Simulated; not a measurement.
# Where F_N puts its levels in the gap of AlN (F-43m)

Charge states of F_N in AlN (F-43m), set against the band edges. Model: a cell of 54 host atoms with 1 N taken out and 1 F put in.

Method: place-levels on r2SCAN runs: charge-transition levels and formation energies with image-charge correction and potential alignment at the atomic sites.

**1. The starting structure**

The cell holds 54 atoms: 27 Al, 26 N and 1 F. Its edges and angles: a = 9.270 Å, b = 9.270 Å, c = 9.270 Å, α = 60.0°, β = 60.0°, γ = 60.0°. It derives from AlN (space group F-43m). Nearest the centre at fractional (0.417, 0.417, 0.417): F28 at 0.00 Å, Al27 at 1.89 Å, Al29 at 1.89 Å, Al33 at 1.89 Å, Al45 at 1.89 Å, N16 at 3.09 Å, N24 at 3.09 Å, N12 at 3.09 Å.

Coordinates:

```xyz
54
Lattice="0.0000 6.5546 6.5546 6.5546 0.0000 6.5546 6.5546 6.5546 0.0000" Properties=species:S:1:pos:R:3 pbc="T T T"
Al    0.0000    0.0000    0.0000
N     1.0924    1.0924    1.0924
Al    2.1849    2.1849    0.0000
N     3.2773    3.2773    1.0924
Al    4.3698    4.3698    0.0000
N     5.4622    5.4622    1.0924
Al    2.1849    0.0000    2.1849
N     3.2773    1.0924    3.2773
Al    4.3698    2.1849    2.1849
N     5.4622    3.2773    3.2773
Al    6.5546    4.3698    2.1849
N     7.6471    5.4622    3.2773
Al    4.3698    0.0000    4.3698
N     5.4622    1.0924    5.4622
Al    6.5546    2.1849    4.3698
N     7.6471    3.2773    5.4622
Al    8.7395    4.3698    4.3698
N     9.8320    5.4622    5.4622
Al    0.0000    2.1849    2.1849
N     1.0924    3.2773    3.2773
Al    2.1849    4.3698    2.1849
N     3.2773    5.4622    3.2773
Al    4.3698    6.5546    2.1849
N     5.4622    7.6471    3.2773
Al    2.1849    2.1849    4.3698
N     3.2773    3.2773    5.4622
Al    4.3698    4.3698    4.3698
F     5.4622    5.4622    5.4622
Al    6.5546    6.5546    4.3698
N     7.6471    7.6471    5.4622
Al    4.3698    2.1849    6.5546
N     5.4622    3.2773    7.6471
Al    6.5546    4.3698    6.5546
N     7.6471    5.4622    7.6471
Al    8.7395    6.5546    6.5546
N     9.8320    7.6471    7.6471
Al    0.0000    4.3698    4.3698
N     1.0924    5.4622    5.4622
Al    2.1849    6.5546    4.3698
N     3.2773    7.6471    5.4622
Al    4.3698    8.7395    4.3698
N     5.4622    9.8320    5.4622
Al    2.1849    4.3698    6.5546
N     3.2773    5.4622    7.6471
Al    4.3698    6.5546    6.5546
N     5.4622    7.6471    7.6471
Al    6.5546    8.7395    6.5546
N     7.6471    9.8320    7.6471
Al    4.3698    4.3698    8.7395
N     5.4622    5.4622    9.8320
Al    6.5546    6.5546    8.7395
N     7.6471    7.6471    9.8320
Al    8.7395    8.7395    8.7395
N     9.8320    9.8320    9.8320
```

The host's dielectric constants go in as inputs: 4.64 for the electrons alone, 8.52 with the ions, computed on the host (DFPT, PBEsol, on the r2SCAN cell), and a cell off the functional's own equilibrium shifts the ionic part.

The cell's shortest repeat is 9.3 Å.

**2. The runs of each charge state**

A transition level is the Fermi level at which two charge states cost the same, so each charge needs its own total energy, at its own relaxed structure.

Each atom starts 0.05 Å or so off its site in a random direction: a symmetric start keeps its symmetry, and would miss off-centre moves and Jahn–Teller distortions. Forces are taken at one point at (¼, ¼, ¼). The cell holds 1 electron more than the neutral one, with a uniform background that keeps it neutral on the whole. The electron count is odd, so at least one spin is unpaired; this run locks the moment at 1 μB.

The sampling was tested on the host first: at the k-points planned (1x1x1 shifted 0.25 0.25 0.25) its energy lies 0.045 eV an atom from the dense-mesh value, so the final energies take a denser sampling.

One of the inputs; charge, spin and start change from state to state.

qm1_M1.relax/input.yaml reads:

```yaml
crystal:
  lattice:
    - [0.0, 6.55463774, 6.55463774]
    - [6.55463774, 0.0, 6.55463774]
    - [6.55463774, 6.55463774, 0.0]
  atoms:
    - { symbol: Al, position: [0.0, 0.0, 0.0] }
    - { symbol: "N", position: [0.08333333, 0.08333333, 0.08333333] }
    - { symbol: Al, position: [0.0, 0.0, 0.33333333] }
    - { symbol: "N", position: [0.08333333, 0.08333333, 0.41666667] }
    - { symbol: Al, position: [0.0, 0.0, 0.66666667] }
    - { symbol: "N", position: [0.08333333, 0.08333333, 0.75] }
    - { symbol: Al, position: [0.0, 0.33333333, 0.0] }
    - { symbol: "N", position: [0.08333333, 0.41666667, 0.08333333] }
    - { symbol: Al, position: [0.0, 0.33333333, 0.33333333] }
    - { symbol: "N", position: [0.08333333, 0.41666667, 0.41666667] }
    - { symbol: Al, position: [0.0, 0.33333333, 0.66666667] }
    - { symbol: "N", position: [0.08333333, 0.41666667, 0.75] }
    - { symbol: Al, position: [0.0, 0.66666667, 0.0] }
    - { symbol: "N", position: [0.08333333, 0.75, 0.08333333] }
    - { symbol: Al, position: [0.0, 0.66666667, 0.33333333] }
    - { symbol: "N", position: [0.08333333, 0.75, 0.41666667] }
    - { symbol: Al, position: [0.0, 0.66666667, 0.66666667] }
    - { symbol: "N", position: [0.08333333, 0.75, 0.75] }
    - { symbol: Al, position: [0.33333333, 0.0, 0.0] }
    - { symbol: "N", position: [0.41666667, 0.08333333, 0.08333333] }
    - { symbol: Al, position: [0.33333333, 0.0, 0.33333333] }
    - { symbol: "N", position: [0.41666667, 0.08333333, 0.41666667] }
    - { symbol: Al, position: [0.33333333, 0.0, 0.66666667] }
    - { symbol: "N", position: [0.41666667, 0.08333333, 0.75] }
    - { symbol: Al, position: [0.33333333, 0.33333333, 0.0] }
    - { symbol: "N", position: [0.41666667, 0.41666667, 0.08333333] }
    - { symbol: Al, position: [0.33333333, 0.33333333, 0.33333333] }
    - { symbol: F, position: [0.41666667, 0.41666667, 0.41666667] }
    - { symbol: Al, position: [0.33333333, 0.33333333, 0.66666667] }
    - { symbol: "N", position: [0.41666667, 0.41666667, 0.75] }
    - { symbol: Al, position: [0.33333333, 0.66666667, 0.0] }
    - { symbol: "N", position: [0.41666667, 0.75, 0.08333333] }
    - { symbol: Al, position: [0.33333333, 0.66666667, 0.33333333] }
    - { symbol: "N", position: [0.41666667, 0.75, 0.41666667] }
    - { symbol: Al, position: [0.33333333, 0.66666667, 0.66666667] }
    - { symbol: "N", position: [0.41666667, 0.75, 0.75] }
    - { symbol: Al, position: [0.66666667, 0.0, 0.0] }
    - { symbol: "N", position: [0.75, 0.08333333, 0.08333333] }
    - { symbol: Al, position: [0.66666667, 0.0, 0.33333333] }
    - { symbol: "N", position: [0.75, 0.08333333, 0.41666667] }
    - { symbol: Al, position: [0.66666667, 0.0, 0.66666667] }
    - { symbol: "N", position: [0.75, 0.08333333, 0.75] }
    - { symbol: Al, position: [0.66666667, 0.33333333, 0.0] }
    - { symbol: "N", position: [0.75, 0.41666667, 0.08333333] }
    - { symbol: Al, position: [0.66666667, 0.33333333, 0.33333333] }
    - { symbol: "N", position: [0.75, 0.41666667, 0.41666667] }
    - { symbol: Al, position: [0.66666667, 0.33333333, 0.66666667] }
    - { symbol: "N", position: [0.75, 0.41666667, 0.75] }
    - { symbol: Al, position: [0.66666667, 0.66666667, 0.0] }
    - { symbol: "N", position: [0.75, 0.75, 0.08333333] }
    - { symbol: Al, position: [0.66666667, 0.66666667, 0.33333333] }
    - { symbol: "N", position: [0.75, 0.75, 0.41666667] }
    - { symbol: Al, position: [0.66666667, 0.66666667, 0.66666667] }
    - { symbol: "N", position: [0.75, 0.75, 0.75] }
  host:
    repeats: [3, 3, 3]
    atoms:
      - { symbol: Al, position: [0.0, 0.0, 0.0] }
      - { symbol: "N", position: [0.25, 0.25, 0.25] }
total_charge: -1
basis:
  ecutwfc: 500
  xc_grid: 2
hamiltonian:
  xc: r2scan
kpoints:
  mp_grid: { grid: [1, 1, 1], shift: [0.25, 0.25, 0.25] }
magnetization:
  spin_polarized: true
  initial_magnetization: 1
  spin_locking: { lock_magnetization: hard }
scf:
  occupations: { method: fixed }
  max_iter: 80
output:
  forces: true
  charged_corrections:
    epsilon: 4.64
    static_epsilon: 8.52
    defect_position: [0.416667, 0.416667, 0.416667]
relax:
  f_tol: 0.02
  max_steps: 80
  random_displacement: { amplitude: 0.05, seed: 3288 }
checkpoint:
  write: "../qm1_M1.relax.run"
  compress: false
  write_wavefunctions: true
  write_every: 100000
```

Started as:

```bash
$ dft run input.yaml --threads 4 --pin off --max-ram 7536MiB --backend cpu --events-out ev --progress --plain --runs-dir out
```

Defect states can disperse in a cell of this size, so the energy is taken again at a 2×2×2 shifted mesh, on the relaxed structure.

The run of this state that the levels use, under r2SCAN:

qm1_M1.point/input.yaml reads:

```yaml
crystal:
  checkpoint: "../qm1_M1.relax.run"
  host: checkpoint
total_charge: -1
basis:
  ecutwfc: 500
  xc_grid: 2
hamiltonian:
  xc: r2scan
kpoints:
  mp_grid: { grid: [2, 2, 2], shift: [0.5, 0.5, 0.5] }
magnetization:
  spin_polarized: true
  initial_magnetization: 1
  spin_locking: { lock_magnetization: hard }
scf:
  occupations: { method: fermi_dirac, width: 0.01 }
  max_iter: 80
output:
  forces: true
  eigenvalues: true
  charged_corrections:
    epsilon: 4.64
    static_epsilon: 8.52
    defect_position: [0.416667, 0.416667, 0.416667]
  eigenstates: { localisation: true }
  populations: true
  efg: {}
checkpoint:
  read: "../qm1_M1.relax.run"
  write: "../qm1_M1.point.run"
  compress: false
  write_wavefunctions: false
  write_every: 100000
```

Relaxations under r2SCAN at one point at (¼, ¼, ¼); times on 4 threads of Arm Neoverse V1, shared host:

| charge | moment (μB) | occupations | outcome | steps | largest displacement against the far atoms (Å) | time |
| --- | --- | --- | --- | --- | --- | --- |
| −1 | 1 | fixed | converged | 21 | 1.76 | 6.2 min |
| 0 | 0 | fixed | converged | 19 | 1.15 | 2.3 min |
| +1 | 1 | fixed | converged | 9 | 0.55 | 2.7 min |
| +2 | 0 | fixed | converged | 6 | 0.23 | 49 s |

Single points under r2SCAN at a 2×2×2 shifted mesh; times on 4 threads of Arm Neoverse V1, shared host:

| charge | moment (μB) | occupations | outcome | time |
| --- | --- | --- | --- | --- |
| −1 | 1 | fermi-dirac | converged | 1.9 min |
| 0 | 0 | fermi-dirac | converged | 45 s |
| +1 | 1 | fermi-dirac | converged | 1.8 min |
| +2 | 0 | fermi-dirac | converged | 45 s |

Distances (Å) from F28 to the nearest atoms after relaxation with r2SCAN:

| charge | moment (μB) | 1. | 2. | 3. | 4. | 5. | 6. |
| --- | --- | --- | --- | --- | --- | --- | --- |
| −1 | 1 | Al 1.78 | Al 1.78 | Al 2.08 | Al 2.13 | N 2.33 | N 2.35 |
| 0 | 0 | Al 1.73 | Al 1.74 | N 2.49 | N 2.49 | N 2.51 | N 2.51 |
| +1 | 1 | Al 1.84 | Al 1.84 | Al 2.38 | Al 2.44 | N 2.74 | N 2.74 |
| +2 | 0 | Al 2.11 | Al 2.11 | Al 2.12 | Al 2.13 | N 3.08 | N 3.08 |

**3. Placing the levels, r2SCAN**

A charged cell interacts with its images and the background, and its potential has another zero than the host's. place-levels removes the first by a point-charge model, screened by the static dielectric constant since the ions have relaxed around the charge, and the second by comparing potentials at atoms far from the defect.

The host is a run of the defect-free crystal in the same cutoffs, grids and k-points, so that basis and sampling errors cancel in part in the differences. The host is run in a cell of 2 atoms on a matching mesh. Its band edges are searched through the zone by a band path, so the gap is smaller than, or equal to, that on the mesh. Chemical potentials are energies per atom of N (N2 molecule) and F (F2 molecule), run with the same functional and cutoff.

levels.point.yaml reads:

```yaml
host:
  run: host.point.run
states: [qm1_M1.point.run, q0.point.run, qp1_M1.point.run, qp2.point.run]
geometry_from:
  qm1_M1.point.run: qm1_M1.relax.run
  q0.point.run: q0.relax.run
  qp1_M1.point.run: qp1_M1.relax.run
  qp2.point.run: qp2.relax.run
  host.point.run: host.relax.run
chemical_potentials:
  "N":
    energy: -384.812052
    dataset: "<sha256 of the dataset>"
  F:
    energy: -806.855705
    dataset: <sha256 of the dataset>
epsilon: 4.64
static_epsilon: 8.52
vertical:
  - { from: qm1_M1.point.run, to: qm1_M1.point_neutral.run }
  - { from: qp1_M1.point.run, to: qp1_M1.point_neutral.run }
  - { from: qp2.point.run, to: qp2.point_neutral.run }
```

Started as:

```bash
$ dft place-levels levels.point.yaml -- --threads 4 --pin off --max-ram 7536MiB
```

Numbers of over 12 decimals in the logs are rounded to 6 here.

The log of the run:

```text
[... repeated set-up lines and file paths are left out, and long positions are rounded to six places ...]
(+2/+1) 3.212 eV above the valence edge, 0.714 eV under the conduction edge
(+1/0) 3.244 eV above the valence edge, 0.682 eV under the conduction edge
(0/-1) 4.450 eV above the valence edge, in the conduction band
formation energy of charge +2: -4.127 eV with the Fermi level at the valence edge
formation energy of charge +1: -0.915 eV with the Fermi level at the valence edge
formation energy of charge 0: +2.329 eV with the Fermi level at the valence edge
formation energy of charge -1: +6.779 eV with the Fermi level at the valence edge
vertical -1 to 0: no energy, since no alignment is typed
  the change from vertical[0].from (qm1_M1.point.run) to vertical[0].to (qm1_M1.point_neutral.run): by its potential at epsilon 4.64 it stands at 0.430 0.435 0.397, with an rms radius of about 2.0 Å (1.2 1.0 1.2 Å across the planes of the cell's vectors); [...]
vertical +1 to 0: no energy, since no alignment is typed
  the change from vertical[1].from (qp1_M1.point.run) to vertical[1].to (qp1_M1.point_neutral.run): by its potential at epsilon 4.64 it stands at 0.362 0.362 0.448, with an rms radius of about 2.7 Å (1.5 1.5 1.6 Å across the planes of the cell's vectors); [...]
vertical +2 to 0: no energy, since no alignment is typed
  the change from vertical[2].from (qp2.point.run) to vertical[2].to (qp2.point_neutral.run): by its potential at epsilon 4.64 it stands at 0.377 0.379 0.377, with an rms radius of about 3.7 Å (2.1 2.1 2.1 Å across the planes of the cell's vectors); [...]
  edges by r2scan, gap 3.926 eV; the host is sampled to repeats of 18.54 Å
  the defect's cells are sampled to repeats of 18.54 Å, like sampling
  charge +2: -25507.3824 eV with its correction of +1.105 eV, at epsilon 8.52, aligned at sites: -0.0386 eV, mean over 19 atomic sites at or beyond 4.63 Å from the host's site at [0.4168, 0.4168, 0.4168] by the defect at [0.4167, 0.4167, 0.4167], with [...]
  charge +1: -25497.4648 eV with its correction of +0.297 eV, at epsilon 8.52, aligned at sites: +0.0017 eV, mean over 19 atomic sites at or beyond 4.63 Å from the host's site at [0.4168, 0.4168, 0.4168] by the defect at [0.4167, 0.4167, 0.4167], with [...]
  charge 0: +0.000 eV for its dipole among its images, +0.000 omitted
  charge -1: -25476.3587 eV with its correction of +0.193 eV, at epsilon 8.52, aligned at sites: +0.1028 eV, mean over 19 atomic sites at or beyond 4.63 Å from the host's site at [0.4168, 0.4168, 0.4168] by the defect at [0.4167, 0.4167, 0.4167], with [...]
  of states[3] (qp2.point.run): it parts from the run at its places by a charge that spreads by about 2.1 Å along one vector (1.3 Å or more is wide), by its potential at epsilon 4.64, taken for that of held ions (one typed too small widens it), where the cell [...]
  of states[2] (qp1_M1.point.run): it parts from the run at its places by a charge that spreads by about 1.6 Å along one vector (1.3 Å or more is wide), by its potential at epsilon 4.64, taken for that of held ions (one typed too small widens it), where the [...]
  of states[1] (q0.point.run): its alignment with the host at atomic sites is doubtful: the mean over the far sites moves by +0.0546 eV from their farther parts to their nearer, more than 0.05 eV. [...]
  of states[0] (qm1_M1.point.run): its alignment with the host at atomic sites is doubtful: the mean over the far sites moves by +0.0979 eV from their farther parts to their nearer, more than 0.05 eV. [...]
  of vertical[0].from (qm1_M1.point.run): stability_check_not_made
  of vertical[1].from (qp1_M1.point.run): stability_check_not_made; [...]
  of vertical[2].from (qp2.point.run): it parts from the run at its places by a charge that spreads by about 2.1 Å along one vector (1.3 Å or more is wide), by its potential at epsilon 4.64, taken for that of held ions (one typed too small widens it), where [...]
```

Run time: 0.49 s. Hardware: 4 threads of Arm Neoverse V1, shared host.

Under r2SCAN the gap is 3.93 eV, (+2/+1) 3.21, (+1/0) 3.24, (0/−1) 4.45 (outside the gap) eV.

Levels between the charges placed, in eV above the valence top:

|  | gap (eV) | (+2/+1) | (+1/0) | (0/−1) |
| --- | --- | --- | --- | --- |
| r2SCAN | 3.93 | 3.21 | 3.24 | 4.45 |

Corrections by state:

| charge | moment (μB) | image terms and alignment (eV) | band filling (eV) | ε used | over the lowest of its charge, as the program ranks them, band filling apart (eV) |
| --- | --- | --- | --- | --- | --- |
| +2 | 0.0 | 1.105 | - | 8.52 | 0.000 |
| +1 | 1.0 | 0.297 | - | 8.52 | 0.000 |
| 0 | 0.0 | 0.000 | - | - | 0.000 |
| −1 | 1.0 | 0.193 | - | 8.52 | 0.000 |

The charged structures listed were also run neutral, and place-levels reads from each pair, by the potential or the spins, how wide the charge is by which they differ; that can be the carrier of either run.

| charge | rms radius (Å) | spread where it is widest against the cell (Å) | wide from (Å) | reading |
| --- | --- | --- | --- | --- |
| +2 | 3.7 | 2.14 | 1.31 | wide |
| +1 | 2.7 | 1.63 | 1.31 | wide |
| −1 | 2.0 | 1.24 | 1.31 | narrow |

The neutral runs of these pairs need not share the spin of the lowest neutral state, and very wide values only mean spread over the cell.

From the program's caveats on the states, each cut to its opening words:

- charge +2: it parts from the run at its places by a charge that spreads by about 2.1 Å along one vector (1.3 Å or more is wide), by its potential at epsilon 4.64, taken [...]
- charge +2: its alignment with the host at atomic sites is doubtful: the mean over the far sites moves by -0.2691 eV from their farther parts to their nearer, more than [...]
- charge +1 (1 μB): it parts from the run at its places by a charge that spreads by about 1.6 Å along one vector (1.3 Å or more is wide), by its potential at epsilon 4.64, taken [...]
- charge +1 (1 μB): its alignment with the host at atomic sites is doubtful: the mean over the far sites moves by -0.1060 eV from their farther parts to their nearer, more than [...]
- charge +1 (1 μB), −1 (1 μB): flagged: stability check not made
- charge 0: its alignment with the host at atomic sites is doubtful: the mean over the far sites moves by +0.0546 eV from their farther parts to their nearer, more than [...]
- charge −1 (1 μB): its alignment with the host at atomic sites is doubtful: the mean over the far sites moves by +0.0979 eV from their farther parts to their nearer, more than [...]

Chemical potentials of the elements' reference phases, run alike. Formation energies (elemental references), with the Fermi level at the valence top and at the conduction bottom (gap 3.93 eV):

| charge | at valence top (eV) | at conduction bottom (eV) | correction included (eV) |
| --- | --- | --- | --- |
| +2 | -4.13 | 3.73 | 1.10 |
| +1 | -0.92 | 3.01 | 0.30 |
| 0 | 2.33 | 2.33 | 0.00 |
| −1 | 6.78 | 2.85 | 0.19 |

```tsv
Fermi level (eV)	lowest formation energy (eV)
0.00	-4.13
0.36	-3.41
0.71	-2.70
1.07	-1.99
1.43	-1.27
1.78	-0.56
2.14	0.16
2.50	0.87
2.86	1.59
3.21	2.30
3.57	2.33
3.93	2.33
```

(Continued in part 2 of 2.)

[Logs are printed without paths, hosts, clocks, repeated set-up lines and the standing remarks that a program may print on its own settings, such as how far it seeks lower states.]

[Hosts, paths, dates, database ids (printed as entryN), source tags and the programs' standing remarks are cut or masked in the printed files.]

[Where a table of states has a column of steps, it counts the stored structures, which are thinned; the runs took as many ionic steps or more.]

[A defect's name tells the site on which it was built; relaxed atoms can leave that site.]

[For some hosts the program warned that the k-mesh of the response run may be too coarse for force constants and the static dielectric constant; such warnings are not shown here.]
